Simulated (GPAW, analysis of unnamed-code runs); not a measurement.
# A hop of Be in Be2C (Fm-3m), charge −2 (GPAW), part 2 of 3

Wanted: path and barrier of a jump of Be in Be2C (Fm-3m) at charge −2. The case: V_Be hop (2.2 Å), in a cell of 48 host atoms with 1 Be taken out.

GPAW 26.7.0; GPAW plane-wave PAW DFT, PBE; nudged elastic band between two relaxed defect structures at fixed charge in a uniform background.

So far: The starting structure; Relaxation of the start point, charge −2.

### 3. Relaxation of the end point, charge −2

Level of this step: GPAW plane-wave PAW DFT, PBE; relaxation of all atoms of a defect supercell at fixed charge in a uniform background (GPAW).

The end point is relaxed in the same cell and settings, so that the two energies compare. Atoms more than 3.2 Å from the middle of the hop start where the first relaxation left them, the nearer ones on or close to their ideal places, with small random displacements.

run.py reads:

```python
import numpy as np
from ase.io import read, write
from ase.parallel import parprint, world
from gpaw import GPAW, PW
from ase.optimize import BFGS

atoms = read('POSCAR')
calc = GPAW(mode=PW(520),
            xc='PBE',
            kpts={'size': (1, 1, 1), 'gamma': True},
            charge=-2,
            occupations={'name': 'fermi-dirac', 'width': 0.001},
            nbands=72,
            convergence={'density': 1e-05, 'forces': 0.001},
            maxiter=150,
            symmetry='off',
            txt='gpaw.txt')
atoms.calc = calc
opt = BFGS(atoms, trajectory='relax.traj', logfile='-')
done = opt.run(fmax=0.02, steps=80)
parprint('Converged:', done)
energy = atoms.get_potential_energy()
forces = atoms.get_forces()
parprint(f'Energy: {energy:.6f} eV, largest force {np.linalg.norm(forces, axis=1).max():.4f} eV/A')
calc.write('gs.gpw')
write('final.xyz', atoms)
for s in range(calc.get_number_of_spins()):
    parprint('Levels (eV), spin', s, calc.get_eigenvalues(kpt=0, spin=s)[-16:].round(3))
```

POSCAR reads:

```
Be C 
 1.0000000000000000
    -4.3478587242485922    4.3478587242485887    4.3478587242485762
     4.3478587242485851   -4.3478587242486029    4.3478587242485762
     4.3478587242485940    4.3478587242486135   -4.3478587242485762
 Be  C  
  31  16
Direct
  0.0054779797194521  0.0031914682849996  0.2558328616746984
  0.0062521000437789  0.2542798498539796  0.0014003848400958
  0.0012411657686509  0.4998285562493168  0.7507793097603134
 -0.0003527462421722  0.7495437270500704  0.4984611872088228
[... 3 atom lines left out ...]
  0.4985621472664978 -0.0000971086017448  0.7492850430459196
[... 2 atom lines left out ...]
  0.4985116343932271  0.7498208145474144 -0.0006081339536449
[... 5 atom lines left out ...]
  0.0015580687411865  0.2508794541175244  0.5011812314221430
  0.0000413375783797  0.5002486762676435  0.2487867259566996
[... 4 atom lines left out ...]
  0.2507416850032620  0.5015293281493506  0.5003057752096447
[... 2 atom lines left out ...]
  0.5010062048580505  0.5009412683230103  0.7516071158202243
  0.5011274509594428  0.7495698445219124  0.5004269373348365
[... 6 atom lines left out ...]
 -0.0006513836825338  0.4983868922389615  0.4993297859926747
[... 2 atom lines left out ...]
  0.2498372444432718  0.2509192446057301  0.5011771773869158
[... 5 atom lines left out ...]
  0.5007779976980239  0.7516254429467134  0.7508304483438334
[... 3 atom lines left out ...]
  0.7460557258808563  0.7472665435394558  0.4993838106562725
```

Run with:

```console
$ OMP_NUM_THREADS=1 mpirun -n 8 gpaw python run.py > stdout
```

The program printed:

```text
[shortened: banners, details of potentials and solvers, and blank lines are left out]
Input parameters:
  mode=PW(ecut=520.0),
  charge=-2,
  convergence={'density': 1e-05, 'forces': 0.001},
  kpts=MonkhorstPack(size=(1, 1, 1), gamma=True),
  maxiter=150,
  nbands=72,
  occupations=Occupations(name='fermi-dirac', width=0.001),
  symmetry=Symmetry(point_group=False, time_reversal=False),
  xc=XC(name='PBE')
Atoms  # Å, Bohr magnetons
|    | symbol |         x |         y |         z |    initial magnetic moments |
|  0 |     Be |  1.102384 |  1.122267 | -1.074632 | ( 0.0000,  0.0000,  0.0000) |
|  1 |     Be |  1.084478 | -1.072301 |  1.126667 | ( 0.0000,  0.0000,  0.0000) |
|  2 |     Be |  5.432070 |  1.096495 | -1.085702 | ( 0.0000,  0.0000,  0.0000) |
|  3 |     Be |  5.427683 | -1.093205 |  1.090138 | ( 0.0000,  0.0000,  0.0000) |
|  4 |     Be | -1.088681 |  1.083911 |  1.077312 | ( 0.0000,  0.0000,  0.0000) |
|  5 |     Be |  3.219475 |  3.242223 | -1.082416 | ( 0.0000,  0.0000,  0.0000) |
|  6 |     Be |  3.225123 | -1.068250 |  3.253543 | ( 0.0000,  0.0000,  0.0000) |
|  7 |     Be |  1.089686 |  5.425886 | -1.090530 | ( 0.0000,  0.0000,  0.0000) |
[...]
Unit cell  # Å
| periodic |         x |         y |         z |  lengths |     angles |
|      yes | -4.347859 |  4.347859 |  4.347859 | 7.530712 | 109.471221 |
|      yes |  4.347859 | -4.347859 |  4.347859 | 7.530712 | 109.471221 |
|      yes |  4.347859 |  4.347859 | -4.347859 | 7.530712 | 109.471221 |
Number of symmetries: 1
|   | kind |            matrix            |
| 0 |  E   |  1, 0, 0,  0, 1, 0,  0, 0, 1 |
BZ-sampling:
  Number of BZ points: 1
  Number of IBZ points: 1
  Monkhorst-Pack size: [1, 1, 1]
  Monkhorst-Pack shift: [0, 0, 0]
K-points  # in reciprocal-cell coordinates
|   |                                coordinates |     weight |
| 0 | (  0.00000000,   0.00000000,   0.00000000) | 1.00000000 |
Plane wave coefficients: 4391
Cutoff: 520.0 eV
Spin-components: 1 (collinear spins)
Bands:           72
Projectors:      173
Spin-degeneracy: 2
Datatype:        float64
Density:
  Valence electrons: 126.0
  Components: 1
  Grid points: [40 40 40]
  Charge: -2.0  # |e|
Potential:
  Grid points: [40 40 40]
species:
  Be:
    valence: 2
    | kind |    occ | energy [eV] | rcut [Å] |
    |   2s |  2.000 |      -5.610 |    0.794 |
    |   2p |  0.000 |      -2.018 |    0.794 |
    |    s |        |      21.602 |    0.794 |
    Using partial waves for Be as LCAO basis
  C:
    valence: 4
    | kind |    occ | energy [eV] | rcut [Å] |
    |   2s |  2.000 |     -13.751 |    0.635 |
    |   2p |  2.000 |      -5.284 |    0.635 |
    |    s |        |      13.461 |    0.635 |
    |    p |        |      21.927 |    0.635 |
    |    d |        |       0.000 |    0.635 |
    Using partial waves for C as LCAO basis
Reference energy: -28785.784030  # eV
eigensolver:
  Converge bands: occupied
  niter=2
density mixing:
  MSR1-Mixer
  Pratt-step length: 0.05
  Old densities: 10
  SVD Regularization: 0.005
  Good broyden scale: 1.0
  Trust region scale: 1.0
  Backstep threshold: 4.0
  History deletion threshold: 6.0
  Fourier metric: weight=20.0, sigma=0.015
occupation numbers:
  Fermi-Dirac:
    width: 0.0010  # eV
poisson solver:
  ecut: 4160.0  # eV
  uniform background charge: -2.0  # electrons
xc functional:
convergence criteria:
maximum number of iterations: 150
SCF iterations
|iter     | |      energy | eigst |  dens |force |
|iter:   1| | -262.332508 | +0.04 |       |      |
|iter:   2| | -259.129515 | -1.78 | -0.69 |      |
|iter:   3| | -248.392537 | -0.58 | -0.73 |      |
|iter:   4| | -248.456297 | -1.85 | -1.34 |      |
|iter:   5| | -248.481183 | -2.28 | -1.74 |      |
|iter:   6| | -248.459016c| -2.92 | -2.06 |      |
|iter:   7| | -248.459459c| -4.25 | -2.93 |      |
|iter:   8| | -248.459492c| -5.37 | -3.30 |      |
|iter:   9| | -248.459494c| -6.18 | -3.63 |      |
|iter:  10| | -248.459493c| -7.06 | -4.24 |      |
|iter:  11| | -248.459493c| -7.95c| -4.58 |      |
|iter:  12| | -248.459493c| -8.44c| -5.23c|      |
|iter:  13| | -248.459493c| -9.12c| -5.65c|-3.80c|
Converged in 13 steps
Energy contributions relative to reference atoms: (reference = -28785.784030)
Energy contributions:
  Kinetic:         272.641991
  Coulomb:        -164.075290
  Zero:             -1.534343
  External:          0.000000
  Xc:             -355.491852
  Entropy:          -0.000000
  Spinorbit:         0.000000
  Free energy:    -248.459493
  Extrapolated:   -248.459493
dipole moment: (31.472017, -38.763594, -4.516953)  # |e|*Ang
Fermi level: 9.122
Eigenvalues  # (at kpt = [0.000, 0.000, 0.000])
| band index |      eig [eV] | occ [0-2] |
|          0 |        -6.612 |     2.000 |
[...]
Gap: 0.798 eV
Transition (v -> c):
  (s=0, k=0, n=63, [0.00, 0.00, 0.00]) -> (s=0, k=0, n=64, [0.00, 0.00, 0.00])
No difference between direct/indirect transitions
Forces  # eV/Ang
|        x |        y |        z |
| -0.30785 | -0.31172 | -0.13507 |  # Be   0
| -0.16812 | -0.16936 | -0.45330 |  # Be   1
| -0.05124 | -0.33073 |  1.74346 |  # Be   2
| -0.00846 |  1.78354 | -0.20792 |  # Be   3
| -1.18019 |  0.01130 |  0.16655 |  # Be   4
|  0.11567 |  0.57117 | -0.44343 |  # Be   5
|  0.13227 | -0.51730 |  0.47540 |  # Be   6
| -0.08372 |  0.24791 | -1.64783 |  # Be   7
[...]
Atoms  # Å, Bohr magnetons
|    | symbol |         x |         y |         z |    initial magnetic moments |
|  0 |     Be |  1.097986 |  1.117813 | -1.076561 | ( 0.0000,  0.0000,  0.0000) |
|  1 |     Be |  1.082077 | -1.074720 |  1.120192 | ( 0.0000,  0.0000,  0.0000) |
|  2 |     Be |  5.431338 |  1.091770 | -1.060795 | ( 0.0000,  0.0000,  0.0000) |
|  3 |     Be |  5.427562 | -1.067726 |  1.087167 | ( 0.0000,  0.0000,  0.0000) |
|  4 |     Be | -1.105540 |  1.084072 |  1.079691 | ( 0.0000,  0.0000,  0.0000) |
|  5 |     Be |  3.221128 |  3.250383 | -1.088750 | ( 0.0000,  0.0000,  0.0000) |
|  6 |     Be |  3.227012 | -1.075640 |  3.260335 | ( 0.0000,  0.0000,  0.0000) |
|  7 |     Be |  1.088490 |  5.429427 | -1.114070 | ( 0.0000,  0.0000,  0.0000) |
[...]
Unit cell  # Å
| periodic |         x |         y |         z |  lengths |     angles |
|      yes | -4.347859 |  4.347859 |  4.347859 | 7.530712 | 109.471221 |
|      yes |  4.347859 | -4.347859 |  4.347859 | 7.530712 | 109.471221 |
|      yes |  4.347859 |  4.347859 | -4.347859 | 7.530712 | 109.471221 |
[...]
Gap: 1.079 eV
[...]
Forces  # eV/Ang
|        x |        y |        z |
[...]
SCF iterations
|iter     | |      energy | eigst |  dens |force |
[...]
Converged in 9 steps
[...]
Energy contributions relative to reference atoms: (reference = -28785.784030)
Energy contributions:
  Kinetic:         274.144721
  Coulomb:        -166.456426
  Zero:             -1.526249
  External:          0.000000
  Xc:             -356.227865
  Entropy:          -0.000000
[...]
Free energy:    -250.065819
  Extrapolated:   -250.065819
[...]
Fermi level: 9.122
[...]
| band index |      eig [eV] | occ [0-2] |
[...]
Gap: 1.080 eV
[...]
Forces  # eV/Ang
|        x |        y |        z |
[...]
SCF iterations
|iter     | |      energy | eigst |  dens |force |
[...]
Converged in 10 steps
[...]
Energy contributions relative to reference atoms: (reference = -28785.784030)
Energy contributions:
  Kinetic:         273.933787
  Coulomb:        -166.293813
  Zero:             -1.524880
  External:          0.000000
  Xc:             -356.196578
  Entropy:          -0.000000
[...]
Free energy:    -250.081484
  Extrapolated:   -250.081484
[...]
Fermi level: 9.122
[...]
| band index |      eig [eV] | occ [0-2] |
[...]
Gap: 1.085 eV
[...]
Forces  # eV/Ang
|        x |        y |        z |
[...]
SCF iterations
|iter     | |      energy | eigst |  dens |force |
[...]
Converged in 9 steps
[...]
Energy contributions relative to reference atoms: (reference = -28785.784030)
Energy contributions:
  Kinetic:         273.985399
  Coulomb:        -166.331433
  Zero:             -1.524861
  External:          0.000000
  Xc:             -356.212468
  Entropy:          -0.000000
[...]
Free energy:    -250.083363
  Extrapolated:   -250.083363
[...]
Fermi level: 9.122
[...]
| band index |      eig [eV] | occ [0-2] |
[...]
Gap: 1.087 eV
[...]
Forces  # eV/Ang
|        x |        y |        z |
[...]
SCF iterations
|iter     | |      energy | eigst |  dens |force |
[...]
Converged in 9 steps
[...]
Energy contributions relative to reference atoms: (reference = -28785.784030)
Energy contributions:
  Kinetic:         274.063562
  Coulomb:        -166.390070
  Zero:             -1.524968
  External:          0.000000
  Xc:             -356.233282
  Entropy:          -0.000000
[...]
Free energy:    -250.084758
  Extrapolated:   -250.084758
[...]
Fermi level: 9.122
[...]
| band index |      eig [eV] | occ [0-2] |
[...]
Gap: 1.091 eV
[...]
Forces  # eV/Ang
|        x |        y |        z |
[...]
SCF iterations
|iter     | |      energy | eigst |  dens |force |
[...]
Converged in 9 steps
[...]
Energy contributions relative to reference atoms: (reference = -28785.784030)
Energy contributions:
  Kinetic:         274.117383
  Coulomb:        -166.431260
  Zero:             -1.525053
  External:          0.000000
  Xc:             -356.246885
  Entropy:          -0.000000
[...]
Free energy:    -250.085814
  Extrapolated:   -250.085814
[...]
Fermi level: 9.122
[...]
| band index |      eig [eV] | occ [0-2] |
[...]
Gap: 1.095 eV
[...]
Forces  # eV/Ang
|        x |        y |        z |
[...]
SCF iterations
|iter     | |      energy | eigst |  dens |force |
[...]
Converged in 9 steps
[...]
Energy contributions relative to reference atoms: (reference = -28785.784030)
Energy contributions:
  Kinetic:         274.135579
  Coulomb:        -166.445738
  Zero:             -1.525087
  External:          0.000000
  Xc:             -356.251369
  Entropy:          -0.000000
[...]
Free energy:    -250.086615
  Extrapolated:   -250.086615
[...]
Fermi level: 9.122
[...]
| band index |      eig [eV] | occ [0-2] |
[...]
Gap: 1.098 eV
[...]
Forces  # eV/Ang
|        x |        y |        z |
[...]
SCF iterations
|iter     | |      energy | eigst |  dens |force |
[...]
Converged in 8 steps
[...]
Energy contributions relative to reference atoms: (reference = -28785.784030)
Energy contributions:
  Kinetic:         274.115832
  Coulomb:        -166.430516
  Zero:             -1.525077
  External:          0.000000
  Xc:             -356.247125
  Entropy:          -0.000000
[...]
Free energy:    -250.086886
  Extrapolated:   -250.086886
[...]
Fermi level: 9.122
[...]
| band index |      eig [eV] | occ [0-2] |
[...]
Gap: 1.098 eV
[...]
Forces  # eV/Ang
|        x |        y |        z |
[...]
SCF iterations
|iter     | |      energy | eigst |  dens |force |
[...]
Converged in 8 steps
[...]
Energy contributions relative to reference atoms: (reference = -28785.784030)
Energy contributions:
  Kinetic:         274.095039
  Coulomb:        -166.413758
  Zero:             -1.525078
  External:          0.000000
  Xc:             -356.243207
  Entropy:          -0.000000
[...]
Free energy:    -250.087004
  Extrapolated:   -250.087004
[...]
Fermi level: 9.122
[...]
| band index |      eig [eV] | occ [0-2] |
[...]
Gap: 1.098 eV
[...]
Forces  # eV/Ang
|        x |        y |        z |
[...]
SCF iterations
|iter     | |      energy | eigst |  dens |force |
|iter:   1| | -250.087140c| -5.38 |       |      |
|iter:   2| | -250.087125c| -7.16 | -3.64 |      |
|iter:   3| | -250.087088c| -6.20 | -3.70 |      |
|iter:   4| | -250.087086c| -7.26 | -4.15 |      |
|iter:   5| | -250.087085c| -7.75c| -4.55 |      |
|iter:   6| | -250.087085c| -8.22c| -4.93 |      |
|iter:   7| | -250.087085c| -8.81c| -5.45c|-1.99 |
|iter:   8| | -250.087085c| -9.50c| -6.02c|-3.85c|
Converged in 8 steps
Energy contributions relative to reference atoms: (reference = -28785.784030)
Energy contributions:
  Kinetic:         274.081571
  Coulomb:        -166.402052
  Zero:             -1.525104
  External:          0.000000
  Xc:             -356.241500
  Entropy:          -0.000000
  Spinorbit:         0.000000
  Free energy:    -250.087085
  Extrapolated:   -250.087085
dipole moment: (63.855174, -39.302117, -39.265548)  # |e|*Ang
Fermi level: 9.122
Eigenvalues  # (at kpt = [0.000, 0.000, 0.000])
| band index |      eig [eV] | occ [0-2] |
|          0 |        -6.501 |     2.000 |
[...]
Gap: 1.098 eV
Transition (v -> c):
  (s=0, k=0, n=63, [0.00, 0.00, 0.00]) -> (s=0, k=0, n=64, [0.00, 0.00, 0.00])
No difference between direct/indirect transitions
Forces  # eV/Ang
|        x |        y |        z |
| -0.00126 | -0.00540 | -0.00091 |  # Be   0
| -0.00093 | -0.00172 | -0.00431 |  # Be   1
| -0.00072 |  0.00161 | -0.00199 |  # Be   2
| -0.00050 | -0.00029 |  0.00023 |  # Be   3
|  0.00192 |  0.00010 | -0.00028 |  # Be   4
| -0.00398 |  0.00477 | -0.00481 |  # Be   5
| -0.00361 | -0.00564 |  0.00544 |  # Be   6
|  0.00082 | -0.00193 |  0.00106 |  # Be   7
```

The steps of the relaxation:

```tsv
step	energy less that of the first step (eV)
0	0.0000
1	-0.6901
2	-1.3722
3	-1.4490
4	-1.5985
5	-1.6063
6	-1.6220
7	-1.6239
8	-1.6253
9	-1.6263
10	-1.6271
11	-1.6274
12	-1.6275
13	-1.6276
```

The atoms that moved most (Å):

```tsv
atom	dx	dy	dz	length
Be4	0.009	0.161	-0.004	0.161
Be23	0.155	0.002	-0.009	0.155
Be3	0.005	-0.011	0.154	0.155
Be8	-0.001	0.009	-0.152	0.153
Be5	-0.152	0.002	0.009	0.152
Be21	-0.151	-0.005	0.008	0.152
Be11	-0.001	-0.148	0.005	0.148
C43	-0.068	0.063	0.056	0.108
```

Neighbours of Be23 at the end:

```tsv
atom	distance (Å)
C43	1.843
C34	1.843
C38	1.961
C37	1.961
Be27	2.169
Be26	2.169
Be17	2.170
Be18	2.170
```

Read from the output:

* highest filled level: 8.531 eV
* lowest empty level: 9.628 eV
* r.m.s. move of the farther half of the atoms: 0.02081 Å
* largest move from the ideal geometry of this structure, a common shift of the far atoms taken out: 0.1617 Å

The relaxation gained 1.628 eV and ended with a largest force component of 0.012 eV/Å. The end lies within 1 meV of the start.

(Continued in part 3 of 3.)

[Logs are printed without paths, hosts, clocks, repeated set-up lines and the standing remarks that a program may print on its own settings, such as how far it seeks lower states.]

[Hosts, paths, dates, database ids (printed as entryN), source tags and the programs' standing remarks are cut or masked in the printed files.]
